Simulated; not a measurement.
# BP (F-43m): Sb_P, q = −1

Wanted: the geometry of Sb_P at charge −1 in BP (F-43m), and the states that it brings. We take a cell of 54 host atoms with 1 P taken out and 1 Sb put in.

Program: an electronic-structure code. Level of theory: plane-wave PAW DFT, r2SCAN; relaxation and single points of a defect supercell at fixed charge in a uniform background. Results are calculated unless marked as measured.

### Step 1. Set-up

The cell holds 54 atoms: 27 B, 26 P and 1 Sb. Cell: a = 9.623 Å, b = 9.623 Å, c = 9.623 Å, α = 60.0°, β = 60.0°, γ = 60.0°. It derives from BP (space group F-43m). Nearest the centre at fractional (0.250, 0.583, 0.583): Sb10 at 0.00 Å, B35 at 1.96 Å, B29 at 1.96 Å, B17 at 1.96 Å, B33 at 1.96 Å, P28 at 3.21 Å, P14 at 3.21 Å, P6 at 3.21 Å. The cell carries charge −1.

Structure file:

```xyz
54
Lattice="0.0000 6.8046 6.8046 6.8046 0.0000 6.8046 6.8046 6.8046 0.0000" Properties=species:S:1:pos:R:3 pbc="T T T"
B     0.0000    0.0000    0.0000
P     3.4023    3.4023    3.4023
B     2.2682    2.2682    0.0000
P     5.6705    5.6705    3.4023
B     4.5364    4.5364    0.0000
P     7.9386    7.9386    3.4023
B     2.2682    0.0000    2.2682
P     5.6705    3.4023    5.6705
B     4.5364    2.2682    2.2682
Sb    7.9386    5.6705    5.6705
B     6.8046    4.5364    2.2682
P    10.2068    7.9386    5.6705
B     4.5364    0.0000    4.5364
P     7.9386    3.4023    7.9386
B     6.8046    2.2682    4.5364
P    10.2068    5.6705    7.9386
B     9.0727    4.5364    4.5364
P    12.4750    7.9386    7.9386
B     0.0000    2.2682    2.2682
P     3.4023    5.6705    5.6705
B     2.2682    4.5364    2.2682
P     5.6705    7.9386    5.6705
B     4.5364    6.8046    2.2682
P     7.9386   10.2068    5.6705
B     2.2682    2.2682    4.5364
P     5.6705    5.6705    7.9386
B     4.5364    4.5364    4.5364
P     7.9386    7.9386    7.9386
B     6.8046    6.8046    4.5364
P    10.2068   10.2068    7.9386
B     4.5364    2.2682    6.8046
P     7.9386    5.6705   10.2068
B     6.8046    4.5364    6.8046
P    10.2068    7.9386   10.2068
B     9.0727    6.8046    6.8046
P    12.4750   10.2068   10.2068
B     0.0000    4.5364    4.5364
P     3.4023    7.9386    7.9386
B     2.2682    6.8046    4.5364
P     5.6705   10.2068    7.9386
B     4.5364    9.0727    4.5364
P     7.9386   12.4750    7.9386
B     2.2682    4.5364    6.8046
P     5.6705    7.9386   10.2068
B     4.5364    6.8046    6.8046
P     7.9386   10.2068   10.2068
B     6.8046    9.0727    6.8046
P    10.2068   12.4750   10.2068
B     4.5364    4.5364    9.0727
P     7.9386    7.9386   12.4750
B     6.8046    6.8046    9.0727
P    10.2068   10.2068   12.4750
B     9.0727    9.0727    9.0727
P    12.4750   12.4750   12.4750
```

Screening for the image-charge correction: ε∞ = 9.31, ε0 = 9.42, computed on the host (DFPT, PBEsol, on the r2SCAN cell), and a cell off the functional's own equilibrium shifts the ionic part.

The cell's shortest repeat is 9.6 Å.

The run is spin-polarised, with the moment locked to 1 μB.

### Step 2. Relaxation, r2SCAN

Each atom starts 0.05 Å or so off its site in a random direction: a symmetric start keeps its symmetry, and would miss off-centre moves and Jahn–Teller distortions. Forces are taken on a 2×2×2 shifted mesh. The cell holds 1 electron more than the neutral one, with a uniform background that keeps it neutral on the whole. The electron count is odd, so at least one spin is unpaired; this run locks the moment at 1 μB.

qm1_M1.relax/input.yaml reads:

```yaml
crystal:
  lattice:
    - [0.0, 2.26818541, 2.26818541]
    - [2.26818541, 0.0, 2.26818541]
    - [2.26818541, 2.26818541, 0.0]
  atoms:
    - { symbol: B, position: [0.0, 0.0, 0.0] }
    - { symbol: P, position: [0.75, 0.75, 0.75] }
  supercell: [3, 3, 3]
  defects: [{ substitution: { at: 9, symbol: Sb } }]
total_charge: -1
basis:
  ecutwfc: 500
  xc_grid: 2
hamiltonian:
  xc: r2scan
  pseudopotentials: { kind: paw, paw: { folder: soft_1 } }
kpoints:
  mp_grid: { grid: [2, 2, 2], shift: [0.5, 0.5, 0.5] }
magnetization:
  spin_polarized: true
  initial_magnetization: 1
  spin_locking: { lock_magnetization: hard }
scf:
  occupations: { method: fixed }
  max_iter: 80
output:
  forces: true
  charged_corrections: { epsilon: 9.31, static_epsilon: 9.42 }
relax:
  f_tol: 0.02
  max_steps: 80
  random_displacement: { amplitude: 0.05, seed: 7622 }
checkpoint:
  write: "../qm1_M1.relax.run"
  compress: false
  write_wavefunctions: true
  write_every: 100000
```

Command:

```sh
$ dft run input.yaml --threads 4 --pin off --max-ram 7536MiB --backend cpu --events-out ev --progress --plain --runs-dir out
```

Numbers of over 12 decimals in the logs are rounded to 6 here.

Log:

```text
[... repeated set-up lines and file paths are left out, and long positions are rounded to six places ...]
Warning: This run holds its total moment fixed (magnetization.spin_locking.lock_magnetization: hard) and mixes its density by anderson or broyden (scf.mixing.algorithm, typed or taken by auto). [...]
Engine: dft, aarch64-unknown-linux-gnu
Pseudopotentials: kind: paw
Pseudopotential: B, paw, valence charge 3, recommended cutoff 500 eV (meta_gga), soft_1/B.paw
Pseudopotential: P, paw, valence charge 5, recommended cutoff 500 eV (meta_gga), soft_1/P.paw
Pseudopotential: Sb, paw, valence charge 15, recommended cutoff 500 eV (meta_gga), soft_1/Sb.paw
Functional definition: r2SCAN
  parameter k0 = 0.174
  parameter k1 = 0.065
  parameter a1 = 4.9479
  exchange = r2scan_x(k0 = k0, k1 = k1, a1 = a1)
  correlation = r2scan_c
Crystal: 54 atoms, lattice volume = 630.129 Å³
Basis set: ecut = 500 eV, 16049 PW (Γ), exchange–correlation on 144×144×144 points (8 copies of the dense FFT grid, shifted against one another)
Bands: 168, of which v1, the nominal top of the filled ones, is band 114 counted from 1 (113 counted from 0)
Symmetry: 1 space group operations
k-points: 4 of 8 (time reversal used)
Non-local potential: B, projectors of the file, l = 0: 2, l = 1: 2, l = 2: 1
Non-local potential: P, projectors of the file, l = 0: 2, l = 1: 2, l = 2: 1
Non-local potential: Sb, projectors of the file, l = 0: 2, l = 1: 2, l = 2: 2, l = 3: 1
PAW form: soft (Blöchl's): semilocal exchange-correlation on the pseudo side does not see the compensation charge
PAW frozen core: B, regenerated for the run's functional (the file was generated under x = pbe(κ = 0.804, μ = 0.219515), c = pbe(β = 0.066725))
PAW frozen core: P, regenerated for the run's functional (the file was generated under x = pbe(κ = 0.804, μ = 0.219515), c = pbe(β = 0.066725))
PAW frozen core: Sb, regenerated for the run's functional (the file was generated under x = pbe(κ = 0.804, μ = 0.219515), c = pbe(β = 0.066725))
PAW one-centre angular grid: B, 302 points (default); XC on 223 of its mesh's 2233 points in the sphere
PAW one-centre angular grid: P, 302 points (default); XC on 160 Gauss nodes
PAW one-centre angular grid: Sb, 590 points (default); XC on 160 Gauss nodes
Initial density: superposition of atomic densities (chi_scale 0.1, normalization cell)
Starting moments: Σ|m| = 1 μB on 54 of 54 sites
Initial wavefunctions: pseudopotential atomic-orbital guess
Functional: x = r2scan, c = r2scan; τ floored in thin density (d = 2e-4 eV/Å³)
SCF iter   1: F=—  HF=-30483.959715 eV  |F-HF|=—  |Δ(HF+E_count)|=         —  Δρ=4.36e-2 (↑4.31e-2 ↓4.36e-2)  dr2=5.15e1  dr2_τ=1.52e0  dr2_m=1.91e-3  M=1.000 μB ∫|m|=1.000 μB  β_m=1.20  ethr=3.10e-3  ⟨swp⟩=5.8  Hψ=4781  notcnv=0  defer=396
preconditioner: auto → Resta (q_TF=auto, 2.301 Å⁻¹)  ε∞=4.4  [insulator: Δε(μ)=0.032 eV  Ē_g=11.735 eV  n_scr=136 (ndim 8)  ℏωp=21.8 eV  f_vac=0.000  ε∞_Penn≈4.4]
spin=Collinear: Resta preconditioning applied to the charge; magnetization (m = ρ↑ − ρ↓) channel mixes plain (no charge-response kernel on spin).
SCF iter   2: F=—  HF=-30477.091565 eV  |F-HF|=—  |Δ(HF+E_count)|=    6.87e0  Δρ=2.98e-2 (↑2.98e-2 ↓2.98e-2)  dr2=2.30e1  dr2_τ=4.74e-2  dr2_m=5.11e-5  M=1.000 μB ∫|m|=1.006 μB  β_m=1.20  ethr=3.10e-3  ⟨swp⟩=2.0  Hψ=2261  notcnv=0  defer=387  κ⁻¹=1.0e0(r=1)
SCF iter   3: F=—  HF=-30473.567740 eV  |F-HF|=—  |Δ(HF+E_count)|=    3.52e0  Δρ=1.05e-2 (↑1.05e-2 ↓1.05e-2)  dr2=2.53e0  dr2_τ=9.89e-3  dr2_m=6.31e-5  M=1.000 μB ∫|m|=1.018 μB  β_m=1.20  ethr=3.10e-3  ⟨swp⟩=2.0  Hψ=1898  notcnv=0  defer=378  κ⁻¹=6.4e-2(r=2)
SCF iter   4: F=—  HF=-30473.483963 eV  |F-HF|=—  |Δ(HF+E_count)|=   8.38e-2  Δρ=5.22e-3 (↑5.22e-3 ↓5.22e-3)  dr2=7.00e-1  dr2_τ=2.06e-3  dr2_m=6.71e-6  M=1.000 μB ∫|m|=1.016 μB  β_m=1.20  ethr=1.12e-3  ⟨swp⟩=3.0  Hψ=1855  notcnv=0  defer=416  κ⁻¹=6.5e-3(r=3)
SCF iter   5: F=—  HF=-30473.452865 eV  |F-HF|=—  |Δ(HF+E_count)|=   3.11e-2  Δρ=9.33e-4 (↑9.33e-4 ↓9.12e-4)  dr2=1.30e-2  dr2_τ=4.10e-4  dr2_m=2.86e-5  M=1.000 μB ∫|m|=1.014 μB  β_m=1.20  ethr=3.08e-4  ⟨swp⟩=2.1  Hψ=1679  notcnv=0  defer=418  κ⁻¹=8.4e-5(r=4)
SCF iter   6: F=—  HF=-30473.458527 eV  |F-HF|=—  |Δ(HF+E_count)|=   5.66e-3  Δρ=6.49e-4 (↑6.34e-4 ↓6.49e-4)  dr2=4.90e-3  dr2_τ=1.44e-4  dr2_m=1.67e-5  M=1.000 μB ∫|m|=1.016 μB  β_m=1.20  ethr=5.71e-6  ⟨swp⟩=2.1  Hψ=1819  notcnv=0  defer=420  κ⁻¹=5.0e-5(r=5)
SCF iter   7: F=—  HF=-30473.460999 eV  |F-HF|=—  |Δ(HF+E_count)|=   2.47e-3  Δρ=1.33e-4 (↑1.22e-4 ↓1.33e-4)  dr2=3.39e-4  dr2_τ=2.08e-6  dr2_m=7.26e-6  M=1.000 μB ∫|m|=1.016 μB  β_m=1.20  ethr=2.16e-6  ⟨swp⟩=2.0  Hψ=2268  notcnv=0  defer=420  κ⁻¹=9.9e-6(r=6)
SCF iter   8: F=—  HF=-30473.461094 eV  |F-HF|=—  |Δ(HF+E_count)|=   9.52e-5  Δρ=7.04e-5 (↑7.04e-5 ↓6.54e-5)  dr2=9.87e-5  dr2_τ=4.90e-7  dr2_m=1.06e-6  M=1.000 μB ∫|m|=1.015 μB  β_m=1.20  ethr=1.49e-7  ⟨swp⟩=2.0  Hψ=1864  notcnv=0  defer=420  κ⁻¹=3.2e-6(r=7)
SCF iter   9: F=—  HF=-30473.461094 eV  |F-HF|=—  |Δ(HF+E_count)|=   8.04e-7  Δρ=1.91e-5 (↑1.89e-5 ↓1.91e-5)  dr2=5.62e-6  dr2_τ=1.59e-7  dr2_m=1.61e-7  M=1.000 μB ∫|m|=1.015 μB  β_m=1.20  ethr=4.41e-9  ⟨swp⟩=3.5  Hψ=4595  notcnv=0  κ⁻¹=2.5e-7(r=8)
SCF iter  10: F=-30473.461092 eV  HF=-30473.461095 eV  |F-HF|=2.88e-6  |Δ(HF+E_count)|=   4.55e-7  Δρ=8.94e-6 (↑8.85e-6 ↓8.94e-6)  dr2=1.58e-6  dr2_τ=1.38e-7  dr2_m=6.20e-9  M=1.000 μB ∫|m|=1.015 μB  ethr=2.48e-9  ⟨swp⟩=3.0  Hψ=3152  notcnv=0
SCF 1 converged in 10 iterations: F = -30473.461092 eV  dr2 = 1.58e-6
  greatest PAW one-centre occupation: 0.995 electrons in one spin orbital (limit 2), on the Sb atom at site 9 (counted from 0), in its partial waves of l = 2
relax step   1: F+E_penalty+E_count = -30473.46109208 eV  Δ(F+E_penalty+E_count) = +0.000e0 eV  max|allowed force component| = 3.848e0 eV/Å  Δτ_max = 0.0000 Å  (10 SCF iters, dr2 threshold 1.00e-5 eV, accepted)
[... the SCF cycles and remarks between the steps are left out from here to the last step ...]
relax step   2: F+E_penalty+E_count = -30476.17066166 eV  Δ(F+E_penalty+E_count) = -2.710e0 eV  max|allowed force component| = 1.085e0 eV/Å  Δτ_max = 0.1981 Å  (8 SCF iters, dr2 threshold 1.00e-4 eV, accepted)
relax step   3: F+E_penalty+E_count = -30476.57631016 eV  Δ(F+E_penalty+E_count) = -4.056e-1 eV  max|allowed force component| = 5.577e-2 eV/Å  Δτ_max = 0.0563 Å  (6 SCF iters, dr2 threshold 7.35e-5 eV, accepted)
relax step   4: F+E_penalty+E_count = -30476.57705914 eV  Δ(F+E_penalty+E_count) = -7.490e-4 eV  max|allowed force component| = 4.152e-2 eV/Å  Δτ_max = 0.0040 Å  (8 SCF iters, accepted)
SCF iter   1: F=—  HF=-30476.577743 eV  |F-HF|=—  |Δ(HF+E_count)|=         —  Δρ=6.69e-5 (↑6.69e-5 ↓6.69e-5)  dr2=9.77e-5  dr2_τ=1.55e-5  dr2_m=3.91e-7  M=1.000 μB ∫|m|=1.012 μB  β_m=1.20  ethr=4.11e-7  ⟨swp⟩=5.0  Hψ=2670  notcnv=0  defer=420
SCF iter   2: F=—  HF=-30476.577574 eV  |F-HF|=—  |Δ(HF+E_count)|=   1.69e-4  Δρ=4.99e-5 (↑4.99e-5 ↓4.94e-5)  dr2=4.95e-5  dr2_τ=9.51e-8  dr2_m=6.38e-8  M=1.000 μB ∫|m|=1.012 μB  β_m=1.20  ethr=4.30e-8  ⟨swp⟩=2.5  Hψ=2268  notcnv=0  defer=419  κ⁻¹=1.0e0(r=1)
SCF iter   3: F=—  HF=-30476.577568 eV  |F-HF|=—  |Δ(HF+E_count)|=   5.51e-6  Δρ=2.31e-5 (↑2.30e-5 ↓2.31e-5)  dr2=9.25e-6  dr2_τ=2.44e-8  dr2_m=2.71e-9  M=1.000 μB ∫|m|=1.012 μB  β_m=1.20  ethr=2.18e-8  ⟨swp⟩=2.9  Hψ=1748  notcnv=0  defer=419  κ⁻¹=2.3e-1(r=2)
SCF iter   4: F=—  HF=-30476.577568 eV  |F-HF|=—  |Δ(HF+E_count)|=   4.57e-7  Δρ=7.34e-6 (↑6.64e-6 ↓7.34e-6)  dr2=1.13e-6  dr2_τ=1.93e-9  dr2_m=9.96e-9  M=1.000 μB ∫|m|=1.012 μB  β_m=1.20  ethr=4.07e-9  ⟨swp⟩=2.9  Hψ=1947  notcnv=0  defer=419  κ⁻¹=7.6e-3(r=3)
SCF iter   5: F=—  HF=-30476.577568 eV  |F-HF|=—  |Δ(HF+E_count)|=   1.69e-7  Δρ=2.15e-6 (↑2.07e-6 ↓2.15e-6)  dr2=7.85e-8  dr2_τ=2.36e-10  dr2_m=1.14e-9  M=1.000 μB ∫|m|=1.012 μB  β_m=1.20  ethr=4.41e-11  ⟨swp⟩=3.4  Hψ=4990  notcnv=0  κ⁻¹=3.7e-4(r=4)
SCF iter   6: F=—  HF=-30476.577568 eV  |F-HF|=—  |Δ(HF+E_count)|=   3.42e-8  Δρ=1.06e-6 (↑9.51e-7 ↓1.06e-6)  dr2=2.21e-8  dr2_τ=7.78e-11  dr2_m=3.45e-10  M=1.000 μB ∫|m|=1.012 μB  β_m=1.20  ethr=3.46e-11  ⟨swp⟩=3.5  Hψ=3136  notcnv=0  κ⁻¹=2.0e-4(r=5)
SCF iter   7: F=-30476.577568 eV  HF=-30476.577568 eV  |F-HF|=2.91e-10  |Δ(HF+E_count)|=   4.74e-9  Δρ=3.83e-7 (↑3.69e-7 ↓3.83e-7)  dr2=3.50e-9  dr2_τ=1.50e-11  dr2_m=6.77e-11  M=1.000 μB ∫|m|=1.012 μB  ethr=9.72e-12  ⟨swp⟩=3.0  Hψ=2969  notcnv=0
SCF 5 converged in 7 iterations: F = -30476.577568 eV  dr2 = 3.50e-9
relax step   5: F+E_penalty+E_count = -30476.57756814 eV  Δ(F+E_penalty+E_count) = -5.090e-4 eV  max|allowed force component| = 8.201e-3 eV/Å  Δτ_max = 0.0018 Å  (7 SCF iters, accepted)
NSCF: frozen V_eff on 4 k-points
the band table was solved once a step of the walk had ended and its energy, with any forces and stress, was formed, with the checks that follow a solve (8098 applications of the Hamiltonian). They found nothing against the state; [...]
iter 1 solved again at ethr=1.54e-12 eV; its pass at ethr=3.10e-3 eV (dr2=3.50e-9 eV) is discarded
SCF iter   1: F=—  HF=-30476.577568 eV  |F-HF|=—  |Δ(HF+E_count)|=         —  Δρ=3.82e-7 (↑3.69e-7 ↓3.82e-7)  dr2=3.50e-9  dr2_τ=1.50e-11  dr2_m=6.74e-11  M=1.000 μB ∫|m|=1.012 μB  β_m=1.20  ethr=1.54e-12  ⟨swp⟩=2.4  Hψ=4598  notcnv=0
SCF iter   2: F=-30476.577568 eV  HF=-30476.577568 eV  |F-HF|=3.27e-10  |Δ(HF+E_count)|=  1.46e-10  Δρ=2.77e-7 (↑2.74e-7 ↓2.77e-7)  dr2=1.95e-9  dr2_τ=7.41e-12  dr2_m=4.94e-12  M=1.000 μB ∫|m|=1.012 μB  ethr=1.54e-12  ⟨swp⟩=2.0  Hψ=2239  notcnv=0
SCF 6 converged in 2 iterations: F = -30476.577568 eV  dr2 = 1.95e-9
NSCF: frozen V_eff on 4 k-points
the band table was solved once a step of the walk had ended and its energy, with any forces and stress, was formed, with the checks that follow a solve (4944 applications of the Hamiltonian). They found nothing against the state; [...]
SCF converged after 2 iterations
Stability not checked: this state was not tested for a lower state beside it, because the mixer in use, unlike msr1, does not test its closes by its own steps (another_mixer; see scf.mixing.algorithm and scf.lower_state_search)
Magnetization: 1.0000 μB (114.0000 up, 113.0000 down)
Absolute magnetization: 1.0130 μB (∫|ρ↑−ρ↓|, with the PAW one-centre terms)
Spin contamination: 0.0004 ħ² per cell (⟨S²⟩ above its minimum at these occupations)
Per-site moments (μB) at R_I (Å): [(0.00578231, 0.808409), (0.00539673, 0.810546), (0.0054364, 0.810732), [... 51 left out ...]
Free energy (F): -30476.577568 eV
Harris-Foulkes:  -30476.577568 eV  (|F-HF|=3.27e-10)
Internal energy: -30476.577568 eV  (E = F + TS)
E sigma→0 (E₀):  -30476.577568 eV
Fermi energy:    11.250729 (↑ 11.264616, ↓ 9.401903) eV
--- Per-component energies (eV) ---
  E_band       = 388.908121
  E_kinetic    = 3389.748188
  E_local      = -3536.332500  (includes V_loc(G=0)·N_el)
  E_nonlocal   = 1415.235122
  E_hartree    = 1312.638209
  E_xc         = -2779.567857
  E_vxc        = -2995.852232  (∫ρ·V_xc dr)
  E_paw        = -21438.330032  (= ΣΔE_a)
  E_vpaw       = -646.333684  (= ΣTr[D̂ρ^β])
  E_aug_tail   = 0.000049  (compensation charges beyond the density's cutoff)
  E_vtau       = 137.166795  (kinetic-family band-sum trace: ∫τ·v_τ [+ j·A + Jᵃ·Aᵃ] dr)
  E_ewald      = -8837.614966
  E_core_change = -2.353781  (= ΣΔE_core)
  E_smearing   = -0.000000  (= −TS)
  E_closure    = 0.000000  (closes the sum)
  E_deformation_potential = -16.580017  (in the stress; not in F)
  Σ components = -30476.577568   (vs F -30476.577568, Δ=0.00e0)
--- Forces (eV/Å), atoms counted from 1 ---
  atom   1  B      0.00251761    -0.00555086     0.00259335
  atom   2  P     -0.00094070     0.00822221    -0.00339462
  [... 5 atoms left out ...]
  atom   8  P      0.00050844    -0.00028054    -0.00083523
  [... 1 atom left out ...]
  atom  10  Sb     0.00587739     0.00139740     0.00325501
  [... 3 atoms left out ...]
  atom  14  P      0.00161733     0.00254890    -0.00354420
  [... 1 atom left out ...]
  atom  16  P      0.00237494    -0.00291287    -0.00453900
  atom  17  B      0.00044936    -0.00059515    -0.00059813
  [... 4 atoms left out ...]
  atom  22  P     -0.00000244     0.00190562     0.00095439
  [... 3 atoms left out ...]
  atom  26  P      0.00380983     0.00201411    -0.00507748
  [... 2 atoms left out ...]
  atom  29  B     -0.00086883    -0.00436864     0.00369503
  [... 3 atoms left out ...]
  atom  33  B     -0.00088943     0.00125584     0.00072035
  [... 1 atom left out ...]
  atom  35  B      0.00192515     0.00133889    -0.00288781
  [... 19 atoms left out ...]
  max |Σ_I F_I| component: 1.95e-3 eV/Å
--- Charged-cell corrections in eV (Makov–Payne, q = -1.000 e, ε = 9.420) ---
  F (periodic)     = -30476.577568  (uncorrected; the corrections below are reported, never added to it)
  E_corr1          = +0.257494  (monopole, q²α_M/2εL)
  F Makov-Payne    = -30476.320074  (F + E_corr1; no measured alignment; for a localised charge, not one spread in a band: unchecked)
  no potential alignment in this run, which stands beside a crystal: run the host's input off dft write-host-input, and read the two finished runs by dft place-levels (neither reads a slab, a wire or a sheet, whose cell leaves a vacuum)
--- Band table (eV; the first three rows and the last of 8) ---
  k-point 0 ↑: bands = ["-19.8346", "-19.8344", "-19.8343", "-19.7672", [... 160 left out ...] "15.9503", "16.0127", "16.0132", "17.0456"]
  k-point 1 ↑: bands = ["-19.8346", "-19.8344", "-19.8343", "-19.7672", [... 160 left out ...] "16.0108", "16.0303", "16.0833", "16.1344"]
  [... further k-points left out ...]
--- Relaxed structure (5 steps of the walk, 5 accepted, 0 SCFs on fresh bases) ---
  F+E_penalty+E_count = -30476.57756814 eV   max|allowed force component| = 8.201e-3 eV/Å
  atoms:
    - { symbol: B, position: [-0.000441, 0.000441, 0.000332] }
    - { symbol: P, position: [0.249858, 0.250223, 0.249916] }
    [... 5 atoms left out ...]
    - { symbol: P, position: [0.250312, 0.584235, 0.246576] }
    [... 1 atom left out ...]
    - { symbol: Sb, position: [0.249594, 0.583494, 0.583331] }
    [... 3 atoms left out ...]
    - { symbol: P, position: [0.250341, 0.919124, 0.246436] }
    [... 1 atom left out ...]
    - { symbol: P, position: [0.250402, 0.919108, 0.584097] }
    - { symbol: B, position: [-0.023433, 0.674760, 0.674556] }
    [... 4 atoms left out ...]
    - { symbol: P, position: [0.585128, 0.246636, 0.584124] }
    [... 3 atoms left out ...]
    - { symbol: P, position: [0.585193, 0.584292, 0.246405] }
    [... 2 atoms left out ...]
    - { symbol: B, position: [0.340823, 0.310453, 0.674611] }
    [... 3 atoms left out ...]
    - { symbol: B, position: [0.340794, 0.674750, 0.310314] }
    [... 1 atom left out ...]
    - { symbol: B, position: [0.340738, 0.674670, 0.674461] }
    [... 19 atoms left out ...]
```

Wall time 6.3 min (4 threads of Arm Neoverse V1, shared host); peak memory 3.7 GiB.

Relaxation path:

```tsv
step	energy less that of the first step (eV)	largest force component (eV/Å)
1	0.0000	3.8477
2	-2.7096	1.0847
3	-3.1152	0.0558
4	-3.1160	0.0415
5	-3.1165	0.0082
```

The atoms that moved most (Å, from the sites as typed, ahead of the random displacement, the mean shift of all atoms taken out):

```tsv
atom	dx	dy	dz	length
B29	-0.105	0.106	-0.105	0.182
B33	-0.105	-0.105	0.106	0.182
B17	0.106	-0.105	-0.104	0.182
B35	0.105	0.105	0.105	0.181
P48	0.019	-0.011	-0.021	0.030
P26	-0.021	-0.011	0.019	0.030
P6	-0.011	0.019	-0.020	0.030
P14	-0.010	-0.021	0.019	0.030
```

The largest force component ends at 0.0082 eV/Å, within the tolerance of 0.02 eV/Å. The energy fell by 3.12 eV, counted from the randomly displaced start.

Neighbours of Sb10 at the end:

```tsv
atom	distance (Å)
B33	2.145
B17	2.145
B29	2.145
B35	2.149
P4	3.233
P46	3.234
P8	3.234
P22	3.235
P6	3.236
P52	3.236
P26	3.236
P14	3.236
P48	3.236
P28	3.237
P16	3.237
P12	3.237
```

(Continued in part 2 of 2.)

[Logs are printed without paths, hosts, clocks, repeated set-up lines and the standing remarks that a program may print on its own settings, such as how far it seeks lower states.]

[Hosts, paths, dates, database ids (printed as entryN), source tags and the programs' standing remarks are cut or masked in the printed files.]

[A defect's name tells the site on which it was built; relaxed atoms can leave that site.]

[For some hosts the program warned that the k-mesh of the response run may be too coarse for force constants and the static dielectric constant; such warnings are not shown here.]
